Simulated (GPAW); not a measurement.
## BP (P6_3mc): changed settings of a GW run in GPAW

What do changed inputs do to GW on BP (P6_3mc)?

Program: GPAW 26.7.0. Level of theory: LDA and many-body steps on it, plane waves. Results are calculated unless marked as measured.

This is a report of a sequence of runs, with most program output left out.

**1. The starting structure**

It takes space group P6_3mc (No. 186, hexagonal). The conventional cell has a = 3.188 Å, b = 3.188 Å, c = 5.290 Å, α = 90.00°, β = 90.00°, γ = 120.00°. Nearest to B lie 4 P at 1.96 to 1.98 Å. Nearest to P lie 4 B at 1.96 to 1.98 Å. Farther neighbours are not listed.

Structure file:

```cif
data_structure
_symmetry_space_group_name_H-M 'P 1'
_symmetry_Int_Tables_number 1
_cell_length_a 3.1883
_cell_length_b 3.1883
_cell_length_c 5.2901
_cell_angle_alpha 90.000
_cell_angle_beta 90.000
_cell_angle_gamma 120.000
_cell_volume 46.57
loop_
_atom_site_label
_atom_site_type_symbol
_atom_site_fract_x
_atom_site_fract_y
_atom_site_fract_z
_atom_site_occupancy
B1 B 0.66667 0.33333 0.50041 1
B2 B 0.33333 0.66667 0.00041 1
P3 P 0.66667 0.33333 0.87459 1
P4 P 0.33333 0.66667 0.37459 1
```

The cell and positions are those that the Materials Project relaxed with its own functionals (PBE, PBE+U or r2SCAN), kept fixed. This is not the form that BP usually takes at ambient conditions.

**2. Base**

This step: GPAW 26.7.0; G0W0 on LDA, plane waves, PAW.

Now the one-shot GW correction: screening in the RPA, then the self-energy of the levels asked for.

Input file run.py:

```python
import json
import numpy as np
from gpaw.mpi import world
from gpaw.response.g0w0 import G0W0

gw = G0W0('full.gpw',
    filename='gw',
    kpts=[0, 4],
    bands=(6, 10),
    ecut=60,
    nbands=49,
    integrate_gamma='WS',
    ppa=True)
gw.calculate()
res = {mode: {k: v for k, v in r.items() if k != 'sigma_eskwn'}
       for mode, r in gw.all_results.items()}

if world.rank == 0:
    with open('result.json', 'w') as f:
        json.dump(res, f, default=lambda x: x.tolist())
```

Run with:

```
mpirun -n 4 gpaw python run.py
```

Wall time 6.1 s (4 MPI ranks of Arm Neoverse V1, shared host); peak memory 0.96 GiB; 24 s of CPU time.

Numbers from this step:

```yaml
g0w0_gap_on_the_points_computed: 1.304 eV
least_direct_g0w0_gap_on_the_computed_points: 3.455 eV
z_at_the_valence_top: 0.8023
z_at_the_conduction_bottom: 0.8192
starting_gap_on_the_mesh: 0.9095 eV
k_of_the_valence_top: 0, 0, 0
k_of_the_conduction_bottom: 0.3333, 0.3333, 0
```

The gap on the mesh goes from 0.91 eV to 1.30 eV, a correction of +0.39 eV.

**3. Fit frequency of the plasmon pole**

run.py: that of step 2 with these lines changed.

```diff
@@ -9,6 +9,7 @@
     bands=(6, 10),
-    ecut=60,
-    nbands=49,
+    ecut=80,
+    nbands=75,
     integrate_gamma='WS',
-    ppa=True)
+    ppa=True,
+    E0=10.0)
 gw.calculate()
```

Run with:

```
mpirun -n 4 gpaw python run.py
```

Wall time 6.9 s (4 MPI ranks); peak memory 0.95 GiB.

This step gave:

| Quantity | Value |
| --- | --- |
| G0W0 gap on the points computed | 1.413 eV |
| least direct G0W0 gap on the computed points | 3.486 eV |
| Z at the valence top | 0.7868 |
| Z at the conduction bottom | 0.8064 |
| starting gap on the mesh | 0.9095 eV |
| k of the valence top | 0, 0, 0 |
| k of the conduction bottom | 0.3333, 0.3333, 0 |

Against G0W0 in GPAW (3×3×2 mesh, 49 bands, screening to 60 eV, Godby-Needs plasmon pole), the gap moves by +0.109 eV.

**4. Unknown treatment of q = 0**

run.py: that of step 3 with these lines changed.

```diff
@@ -11,5 +11,4 @@
     nbands=75,
-    integrate_gamma='WS',
-    ppa=True,
-    E0=10.0)
+    integrate_gamma='analytic',
+    ppa=True)
 gw.calculate()
```

Run with:

```
mpirun -n 4 gpaw python run.py
```

The job ended after 12 s (4 MPI ranks; peak memory 0.48 GiB).

The run stopped with an error after 12 s.

The fault put into this input: unknown treatment of q = 0.

**5. The runs together**

Times are wall times on 4 MPI ranks of Arm Neoverse V1, shared host, good to a factor of about two.

```
                              run   mesh  bands  screening cutoff (eV)  DFT gap (eV)  gap on the mesh (eV)  direct (eV)   time
                             base  3×3×2     49                     60         0.910                 1.304        3.455  6.1 s
fit frequency of the plasmon pole  3×3×2     75                     80         0.910                 1.413        3.486  6.9 s
```

**6. What came out**

```json
{
  "base": "1.304 eV",
  "fit frequency of the plasmon pole": "1.413 eV",
  "known limits": "not at the basis limit; coarse k mesh"
}
```

Fit frequency of the plasmon pole: +0.109 eV against base (keys changed: ecut_chi, nbands and E0; the shift is their joint effect). Bands and cutoff are finite, so the gap is not at the basis limit. The miss can reach some tenths of an eV and take either sign; the mesh is an error of its own. These stock PAW sets were not made for GW. In the G0W0 runs levels were corrected at 2 k points alone, so a gap called «on the mesh» is the least over those, and an edge elsewhere would be missed. The 3×3×2 mesh is coarse for this cell, which bears on the long-range parts of exchange and screening.

[Paths, hosts, dates, memory and timing lines, banners, echoed tables and standing remarks are left out of the program output.]

[Logs are printed without paths, hosts, clocks, repeated set-up lines and the standing remarks that a program may print on its own settings, such as how far it seeks lower states.]

[Runs of the session that timed out or met a known fault of the program may be left out.]

[Hosts, paths, dates, database ids (printed as entryN), source tags and the programs' standing remarks are cut or masked in the printed files.]
